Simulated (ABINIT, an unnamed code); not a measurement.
# KBr (Fm-3m): response to strain, field and displacements

How stiff is KBr (Fm-3m), and how do its ions respond?

Method: DFT LDA, scalar-relativistic, plane waves, JTH PAW pseudopotentials, in ABINIT 10.8.3.

## (1) Starting point

The structure is cubic, space group Fm-3m (No. 225). The conventional cell has a = 6.372 Å, b = 6.372 Å, c = 6.372 Å, α = 90.00°, β = 90.00°, γ = 90.00°. K has 6 Br at 3.19 Å nearest. Nearest to Br lie 6 K at 3.19 Å. Farther neighbours and most contacts between anions are not listed.

## (2) Relaxing the cell and atoms

The harmonic expansion needs vanishing forces, and a free crystal bears no stress, so cell and atoms are brought to rest. Stress is more sensitive to the basis than forces are: the last 3 Ha under the cutoff are smoothed with ecutsm.

The starting cell comes from a relaxation made beforehand in the unnamed code (LDA, PAW).

Contents of relax.abi:

```
# relaxation
ionmov 2
optcell 2
dilatmx 1.08
ntime 40
tolmxf 1.0d-05
tolvrs 1.0d-14
prtwf 0
prtden 0
chksymtnons 0

# basis, mesh and filling
ecut 24.0
ecutsm 3.0
pawecutdg 48.0
ngkpt 6 6 6
nshiftk 1
shiftk 0.0 0.0 0.0
istwfk *1
occopt 1
nband 8
nstep 100
diemac 9.0
prtebands 0
prtgsr 0

# cell and atoms
acell 8.514427383 8.514427383 8.514427383
rprim 
    -0.7071067812 0.0 0.7071067812
    0.0 0.7071067812 0.7071067812
    -0.7071067812 0.7071067812 0.0
ntypat 2
znucl 19 35
natom 2
typat 1 2
xred 
    0.0 0.0 0.0
    0.5 0.5 0.5
pp_dirpath "./pseudo"
pseudos "K.xml, Br.xml"
```

Started as:

```bash
$ OMP_NUM_THREADS=1 mpirun -n 4 abinit relax.abi > relax.log
```

Numbers of over 12 decimals in the logs are rounded to 6 here.

relax.abo, the main output file:

```text
[banners, grids, parts of the stress and lines that vanish by symmetry left out]
- input  file    -> relax.abi
- output file    -> relax.abo
- root for input  files -> relaxi
[...]
Symmetries : space group Fm -3 m (#225); Bravais cF (face-center cubic)
[...]
mpw =        3119          nfft =       91125          nkpt =          16
[...]
== DATASET  1 ==================================================================
[...]
cutoff_energies: {ecut:  24.0, pawecutdg:  48.0, }
[...]
ETOT  1  -42.329967483317    -4.233E+01 5.071E-02 2.950E+00
 ETOT  2  -42.386667818047    -5.670E-02 3.862E-05 9.482E-01
 ETOT  3  -42.385853440885     8.144E-04 2.157E-06 2.193E-01
 ETOT  4  -42.385753678820     9.976E-05 8.723E-07 1.025E-02
 ETOT  5  -42.385758049045    -4.370E-06 8.855E-07 1.184E-04
[...]
At SCF step   16       nres2   =  2.23E-15 < tolvrs=  1.00E-14 =>converged.
[...]
sigma(1 1)= -3.29810581E-06  sigma(3 2)=  0.00000000E+00
  sigma(2 2)= -3.29810581E-06  sigma(3 1)=  0.00000000E+00
  sigma(3 3)= -3.29810581E-06  sigma(2 1)=  0.00000000E+00
[...]
convergence: {deltae:  2.842E-14, res2:  2.230E-15, residm:  8.025E-18, diffor: null, }
etotal    :  -4.23857589E+01
[...]
ETOT  1  -42.385759659173    -4.239E+01 1.683E-09 1.122E-04
[...]
At SCF step   11       nres2   =  7.88E-16 < tolvrs=  1.00E-14 =>converged.
[...]
sigma(1 1)= -3.08949499E-06  sigma(3 2)=  0.00000000E+00
  sigma(2 2)= -3.08949499E-06  sigma(3 1)=  0.00000000E+00
  sigma(3 3)= -3.08949499E-06  sigma(2 1)=  0.00000000E+00
[...]
convergence: {deltae:  8.527E-13, res2:  7.875E-16, residm:  8.321E-18, diffor: null, }
etotal    :  -4.23857593E+01
[...]
ETOT  1  -42.385837356149    -4.239E+01 3.684E-07 2.479E-02
[...]
ETOT 12  -42.385762295563     1.918E-13 3.804E-16 1.830E-14
 ETOT 13  -42.385762295565    -2.345E-12 4.650E-18 4.833E-15
 At SCF step   13       nres2   =  4.83E-15 < tolvrs=  1.00E-14 =>converged.
[...]
sigma(1 1)= -2.53400447E-08  sigma(3 2)=  0.00000000E+00
  sigma(2 2)= -2.53400447E-08  sigma(3 1)=  0.00000000E+00
  sigma(3 3)= -2.53400447E-08  sigma(2 1)=  0.00000000E+00
[...]
convergence: {deltae: -2.345E-12, res2:  4.833E-15, residm:  4.650E-18, diffor: null, }
etotal    :  -4.23857623E+01
[...]
At Broyd/MD step   3, gradients are converged :
[...]
sigma(1 1)= -2.53400447E-08  sigma(3 2)=  0.00000000E+00
  sigma(2 2)= -2.53400447E-08  sigma(3 1)=  0.00000000E+00
  sigma(3 3)= -2.53400447E-08  sigma(2 1)=  0.00000000E+00
[...]
- sigma(1 1)= -7.45529855E-04  sigma(3 2)=  0.00000000E+00
- sigma(2 2)= -7.45529855E-04  sigma(3 1)=  0.00000000E+00
- sigma(3 3)= -7.45529855E-04  sigma(2 1)=  0.00000000E+00
[...]
fcart     -0.0000000000E+00 -0.0000000000E+00 -0.0000000000E+00
           strten     -2.5340044720E-08 -2.5340044719E-08 -2.5340044722E-08
================================================================================

[key lines of the parts left out:]
pressure_GPa:   7.4553E-04
Total energy DC (eV): -8.71832422232012E+04
```

Wall time 21 s (4 MPI ranks of Arm Neoverse V1, shared host).

Relaxation path:

```csv
step,energy less that of the first step (eV),largest force (eV/Å),volume (Å³)
1,0.0000,0.0000,64.68
2,0.0000,0.0000,64.70
3,-0.0001,0.0000,64.98
```

```csv
"conventional cell, symmetrised",before,after,change
a (Å),6.372,6.382,+0.2 %
b (Å),6.372,6.382,+0.2 %
c (Å),6.372,6.382,+0.2 %
volume (Å³/atom),32.34,32.49,+0.5 %
```

Final coordinates:

```cif
data_structure
_symmetry_space_group_name_H-M 'P 1'
_symmetry_Int_Tables_number 1
_cell_length_a 4.5127
_cell_length_b 4.5127
_cell_length_c 4.5127
_cell_angle_alpha 60.000
_cell_angle_beta 60.000
_cell_angle_gamma 60.000
_cell_volume 64.98
loop_
_atom_site_label
_atom_site_type_symbol
_atom_site_fract_x
_atom_site_fract_y
_atom_site_fract_z
_atom_site_occupancy
K1 K 0.00000 0.00000 0.00000 1
Br2 Br 0.50000 0.50000 0.50000 1
```

Numbers from this step:

```
volume per atom : 32.49 Å³
pressure        : 7.46e-4 GPa
```

The volume changes by +0.5 % from the cell with which this run began.

## (3) Self-consistent run for the response

First-order wavefunctions inherit every error of the ground state, hence the very tight tolvrs. The mesh is shifted off Γ, since shifted meshes converge sums over the zone faster. ecutsm smooths the kinetic energy at the cutoff, which the strain response needs since the basis changes with the cell.

Contents of gs.abi:

```
# ground state
tolvrs 1.0d-16
prtden 1
prtwf 1

# basis, mesh and filling
ecut 24.0
ecutsm 3.0
pawecutdg 48.0
ngkpt 4 4 4
nshiftk 4
shiftk 
    0.5 0.5 0.5
    0.5 0.0 0.0
    0.0 0.5 0.0
    0.0 0.0 0.5
istwfk *1
occopt 1
nband 8
nstep 100
diemac 9.0
prtebands 0
prtgsr 0

# cell and atoms
acell 8.527805118 8.527805118 8.527805118
rprim 
    -0.7071067812 0.0 0.7071067812
    0.0 0.7071067812 0.7071067812
    -0.7071067812 0.7071067812 0.0
ntypat 2
znucl 19 35
natom 2
typat 1 2
xred 
    0.0 0.0 0.0
    0.5 0.5 0.5
pp_dirpath "./pseudo"
pseudos "K.xml, Br.xml"
```

Started as:

```bash
$ OMP_NUM_THREADS=1 mpirun -n 4 abinit gs.abi > gs.log
```

gs.abo, the main output file:

```text
[banners, grids, parts of the stress and lines that vanish by symmetry left out]
- input  file    -> gs.abi
- output file    -> gs.abo
- root for input  files -> gsi
[...]
Symmetries : space group Fm -3 m (#225); Bravais cF (face-center cubic)
[...]
mpw =        2493          nfft =       64000          nkpt =          10
[...]
== DATASET  1 ==================================================================
[...]
cutoff_energies: {ecut:  24.0, pawecutdg:  48.0, }
[...]
ETOT  1  -42.333503245193    -4.233E+01 5.892E-02 2.068E+00
 ETOT  2  -42.386763628301    -5.326E-02 2.943E-05 6.453E-01
 ETOT  3  -42.385883459835     8.802E-04 1.652E-06 1.446E-01
 ETOT  4  -42.385749732178     1.337E-04 2.670E-06 6.170E-03
 ETOT  5  -42.385762356018    -1.262E-05 8.547E-07 1.721E-04
[...]
ETOT 17  -42.385763507399     1.030E-12 1.454E-19 1.131E-16
 ETOT 18  -42.385763507401    -1.762E-12 3.005E-21 2.680E-17
 At SCF step   18       nres2   =  2.68E-17 < tolvrs=  1.00E-16 =>converged.
[...]
sigma(1 1)=  1.08383736E-08  sigma(3 2)=  0.00000000E+00
  sigma(2 2)=  1.08383736E-08  sigma(3 1)=  0.00000000E+00
  sigma(3 3)=  1.08383736E-08  sigma(2 1)=  0.00000000E+00
[...]
convergence: {deltae: -1.762E-12, res2:  2.680E-17, residm:  3.005E-21, diffor: null, }
etotal    :  -4.23857635E+01
[...]
sigma(1 1)=  1.08383736E-08  sigma(3 2)=  0.00000000E+00
  sigma(2 2)=  1.08383736E-08  sigma(3 1)=  0.00000000E+00
  sigma(3 3)=  1.08383736E-08  sigma(2 1)=  0.00000000E+00
[...]
- sigma(1 1)=  3.18875960E-04  sigma(3 2)=  0.00000000E+00
- sigma(2 2)=  3.18875960E-04  sigma(3 1)=  0.00000000E+00
- sigma(3 3)=  3.18875960E-04  sigma(2 1)=  0.00000000E+00
[...]
fcart     -0.0000000000E+00 -0.0000000000E+00 -0.0000000000E+00
           strten      1.0838373585E-08  1.0838373584E-08  1.0838373586E-08
================================================================================

[key lines of the parts left out:]
pressure_GPa:  -3.1888E-04
Total energy DC (eV): -8.71832422561769E+04
```

Run time: 6.6 s. Hardware: 4 MPI ranks; 26 s of CPU time.

Read from the output:

```yaml
pressure: -3.19e-4 GPa
```

The cell stands at -3.2e-4 GPa, close enough for phonons.

## (4) The gap at rest

Empty bands on the ground state's density check that the gap assumed so far is there in this cell.

Contents of gap.abi:

```
# empty bands on the ground state's density
iscf -2
getden_filepath "gso_DEN"
tolwfr 1.0d-12
nbdbuf 2
prtwf 0

# basis, mesh and filling
ecut 24.0
ecutsm 3.0
pawecutdg 48.0
ngkpt 6 6 6
nshiftk 1
shiftk 0.0 0.0 0.0
istwfk *1
occopt 1
nband 12
nstep 100
diemac 9.0
prtebands 0
prtgsr 0

# cell and atoms
acell 8.527805118 8.527805118 8.527805118
rprim 
    -0.7071067812 0.0 0.7071067812
    0.0 0.7071067812 0.7071067812
    -0.7071067812 0.7071067812 0.0
ntypat 2
znucl 19 35
natom 2
typat 1 2
xred 
    0.0 0.0 0.0
    0.5 0.5 0.5
pp_dirpath "./pseudo"
pseudos "K.xml, Br.xml"
```

Started as:

```bash
$ OMP_NUM_THREADS=1 mpirun -n 4 abinit gap.abi > gap.log
```

gap.abo, the main output file:

```text
[banners, grids, parts of the stress and lines that vanish by symmetry left out]
- input  file    -> gap.abi
- output file    -> gap.abo
- root for input  files -> gapi
[...]
Symmetries : space group Fm -3 m (#225); Bravais cF (face-center cubic)
[...]
mpw =        2488          nfft =       64000          nkpt =          16
[...]
== DATASET  1 ==================================================================
[...]
cutoff_energies: {ecut:  24.0, pawecutdg:  48.0, }
[...]
-outvars: echo values of variables after computation
            acell      8.5278051180E+00  8.5278051180E+00  8.5278051180E+00 Bohr
================================================================================
```

Wall time 4.4 s (4 MPI ranks); 17 s of CPU time.

Numbers from this step:

```yaml
gap_on_the_k_mesh: 4.302 eV
```

In this cell the gap on the mesh is 4.3 eV, direct, so fixed occupations hold.

## (5) Zone-centre response

The derivative of the wavefunctions by k comes first, since the response to a field is built on it; then the field and the displacements that symmetry doesn't supply are solved at q = 0. Strain perturbations add the elastic tensor; with an inversion centre the piezoelectric one vanishes.

It reads the wavefunctions written in step 3.

Contents of dfpt_gamma.abi:

```
ndtset 2

# common to the responses
getwfk_filepath "gso_WFK"
kptopt 2
nqpt 1
qpt 0.0 0.0 0.0
asr 0
chneut 0

# d/dk
rfelfd1 2
rfdir1 1 1 1
iscf1 -3
tolwfr1 1.0d-20

# displacements, field, strain
rfphon2 1
rfatpol2 1 2
rfdir2 1 1 1
rfelfd2 3
getddk2 1
rfstrs2 3
tolvrs2 1.0d-10
prtwf2 0

# basis, mesh and filling
ecut 24.0
ecutsm 3.0
pawecutdg 48.0
ngkpt 4 4 4
nshiftk 4
shiftk 
    0.5 0.5 0.5
    0.5 0.0 0.0
    0.0 0.5 0.0
    0.0 0.0 0.5
istwfk *1
occopt 1
nband 8
nstep 100
diemac 9.0
prtebands 0
prtgsr 0

# cell and atoms
acell 8.527805118 8.527805118 8.527805118
rprim 
    -0.7071067812 0.0 0.7071067812
    0.0 0.7071067812 0.7071067812
    -0.7071067812 0.7071067812 0.0
ntypat 2
znucl 19 35
natom 2
typat 1 2
xred 
    0.0 0.0 0.0
    0.5 0.5 0.5
pp_dirpath "./pseudo"
pseudos "K.xml, Br.xml"
```

Started as:

```bash
$ OMP_NUM_THREADS=1 mpirun -n 4 abinit dfpt_gamma.abi > dfpt_gamma.log
```

dfpt_gamma.abo, the main output file:

```text
[banners, grids, parts of the stress and lines that vanish by symmetry left out]
- input  file    -> dfpt_gamma.abi
- output file    -> dfpt_gamma.abo
- root for input  files -> dfpt_gammai
[...]
DATASET    1 : space group Fm -3 m (#225); Bravais cF (face-center cubic)
[...]
nfft =       64000          nkpt =         128
[...]
DATASET    2 : space group Fm -3 m (#225); Bravais cF (face-center cubic)
[...]
nfft =       64000          nkpt =         128
[...]
== DATASET  1 ==================================================================
[...]
cutoff_energies: {ecut:  24.0, pawecutdg:  48.0, }
[...]
Perturbation : derivative vs k along direction   1
[...]
-ETOT  1  -12.263742135200     -1.226E+01 5.936E-02 0.000E+00
 ETOT  2  -12.293941329438     -3.020E-02 1.171E-03 0.000E+00
 ETOT  3  -12.294142792173     -2.015E-04 3.879E-06 0.000E+00
 ETOT  4  -12.294144618598     -1.826E-06 4.392E-08 0.000E+00
 ETOT  5  -12.294144638735     -2.014E-08 1.431E-09 0.000E+00
[...]
At SCF step   12   max residual=  9.96E-21 < tolwfr=  1.00E-20 =>converged.
[...]
Perturbation : derivative vs k along direction   2
[...]
-ETOT  1  -12.263742135008     -1.226E+01 5.936E-02 0.000E+00
[...]
At SCF step   12   max residual=  9.96E-21 < tolwfr=  1.00E-20 =>converged.
[...]
Perturbation : derivative vs k along direction   3
[...]
-ETOT  1  -12.263742134816     -1.226E+01 5.936E-02 0.000E+00
[...]
At SCF step   12   max residual=  9.96E-21 < tolwfr=  1.00E-20 =>converged.
[...]
== DATASET  2 ==================================================================
[...]
cutoff_energies: {ecut:  24.0, pawecutdg:  48.0, }
[...]
Perturbation : displacement of atom   1   along direction   1
[...]
-ETOT  1   1014.8027960688     -2.750E+02 3.253E+00 5.364E+06
[...]
At SCF step   14       vres2   =  3.48E-12 < tolvrs=  1.00E-10 =>converged.
[...]
Perturbation : displacement of atom   2   along direction   1
[...]
-ETOT  1   211.31473740159     -2.014E+02 8.191E-01 1.538E+06
[...]
At SCF step   13       vres2   =  8.62E-12 < tolvrs=  1.00E-10 =>converged.
[...]
Perturbation : homogeneous electric field along direction   1
[...]
-ETOT  1  -39.892264555107     -3.989E+01 7.368E-01 5.141E+04
[...]
At SCF step   12       vres2   =  2.41E-11 < tolvrs=  1.00E-10 =>converged.
[...]
-ETOT  1   8.263029     -2.098E+01 6.802E+00 4.298E+04
[...]
At SCF step   18       vres2   =  2.88E-11 < tolvrs=  1.00E-10 =>converged.
[...]
-ETOT  1   8.263150     -2.098E+01 6.802E+00 4.298E+04
[...]
-ETOT  1   8.262921     -2.098E+01 6.802E+00 4.298E+04
[...]
-ETOT  1  0.525684     -1.467E+01 1.703E-01 1.739E+03
[...]
-ETOT  1  0.525684     -1.467E+01 1.703E-01 1.739E+03
[...]
At SCF step   10       vres2   =  9.14E-11 < tolvrs=  1.00E-10 =>converged.
[...]
-ETOT  1  0.525625     -1.467E+01 1.703E-01 1.739E+03
[...]
ETOT  9  7.46469388505443E-02 -3.288E-11 1.608E-13 2.139E-09
 ETOT 10  7.46469388496100E-02 -9.361E-13 5.932E-15 9.059E-11
 At SCF step   10       vres2   =  9.06E-11 < tolvrs=  1.00E-10 =>converged.
[...]
Dielectric tensor, in cartesian coordinates,
[...]
1    4   1    4         2.6971390644        -0.0000000000
   1    4   2    4        -0.0000000000        -0.0000000000
   1    4   3    4        -0.0000000000        -0.0000000000
   2    4   1    4        -0.0000000000        -0.0000000000
   2    4   2    4         2.6971390644        -0.0000000000
   2    4   3    4         0.0000000000        -0.0000000000
   3    4   1    4        -0.0000000000        -0.0000000000
   3    4   2    4         0.0000000000        -0.0000000000
   3    4   3    4         2.6971390644        -0.0000000000
  Effective charges, in cartesian coordinates,
[...]
1    1   1    4         1.0964374444         0.0000000000
   2    1   1    4        -0.0000000000         0.0000000000
   3    1   1    4         0.0000000000         0.0000000000
   1    2   1    4        -1.0956638560         0.0000000000
   2    2   1    4         0.0000000000         0.0000000000
[...]
Effective charges, in cartesian coordinates,
[...]
Rigid-atom elastic tensor , in cartesian coordinates,
[...]
Rigid-atom proper piezoelectric tensor, in cartesian coordinates,
[...]
2    4   2    6         0.0000000000         0.0000000000
   2    4   3    6         0.0000000000         0.0000000000
   3    4   1    5        -0.0000000000         0.0000000000
   3    4   2    5        -0.0000000000         0.0000000000
   3    4   3    5        -0.0000000000         0.0000000000
   3    4   1    6         0.0000000000         0.0000000000
   3    4   2    6        -0.0000000000         0.0000000000
   3    4   3    6         0.0000000000         0.0000000000
  Warning: The rigid-atom proper piezoelectric tensor
[...]
Phonon wavevector (reduced coordinates) :  0.00000  0.00000  0.00000
 Phonon energies in Hartree :
[...]
Phonon frequencies in cm-1    :
-  5.973319E+00  5.973319E+00  5.973319E+00  1.300333E+02  1.300333E+02
-  1.300333E+02
  Phonon at Gamma, with non-analyticity in the
[...]
Phonon energies in Hartree :
[...]
Phonon frequencies in cm-1    :
-  5.973319E+00  5.973319E+00  5.977418E+00  1.300333E+02  1.300333E+02
-  1.725077E+02
  Phonon at Gamma, with non-analyticity in the
[...]
Phonon energies in Hartree :
[...]
Phonon frequencies in cm-1    :
-  5.973319E+00  5.973319E+00  5.977417E+00  1.300333E+02  1.300333E+02
-  1.725077E+02
  Phonon at Gamma, with non-analyticity in the
[...]
Phonon energies in Hartree :
[...]
Phonon frequencies in cm-1    :
-  5.973319E+00  5.973319E+00  5.977417E+00  1.300333E+02  1.300333E+02
-  1.725077E+02
[...]
fcart2     0.0000000000E+00  0.0000000000E+00  0.0000000000E+00
           strten2     0.0000000000E+00  0.0000000000E+00  0.0000000000E+00
================================================================================
```

Elapsed: 3.3 min, on 4 MPI ranks; 13 min of CPU time.

This step gave:

- miss of the charge sum rule: 7.74e-4 e
- largest acoustic frequency at the zone centre before the sum rule: 5.97 cm⁻¹
- highest optical zone-centre mode (no LO-TO term): 130.0 cm⁻¹
- lowest optical zone-centre mode: 130.0 cm⁻¹
- mean high-frequency dielectric constant: 2.697
- largest Born charge in size (third of the trace): 1.096 e

Born charge (rows field, columns displacement), before the sum rule (e), principal values of the symmetric part by kind of site:

```csv
atom,atoms with these values,low,middle,high,mean
K1,1,1.10,1.10,1.10,1.10
Br2,1,-1.10,-1.10,-1.10,-1.10
```

In full for Br2:

```
-1.10  0.00  0.00
 0.00 -1.10  0.00
 0.00  0.00 -1.10
```

High-frequency dielectric tensor:

```
2.70 0.00 0.00
0.00 2.70 0.00
0.00 0.00 2.70
```

The acoustic modes at Γ come out as far as 6.0 cm⁻¹ from zero, where they should vanish, a small numerical error; the Born charges miss their sum rule by 7.7e-4 e, which is good.

(Part 1 of 3 ends here.)

[Host names and launcher messages were left out of these logs when they were recorded.]

[Logs are printed without paths, hosts, clocks, repeated set-up lines and the standing remarks that a program may print on its own settings, such as how far it seeks lower states.]

[Hosts, paths, dates, database ids (printed as entryN), source tags and the programs' standing remarks are cut or masked in the printed files.]
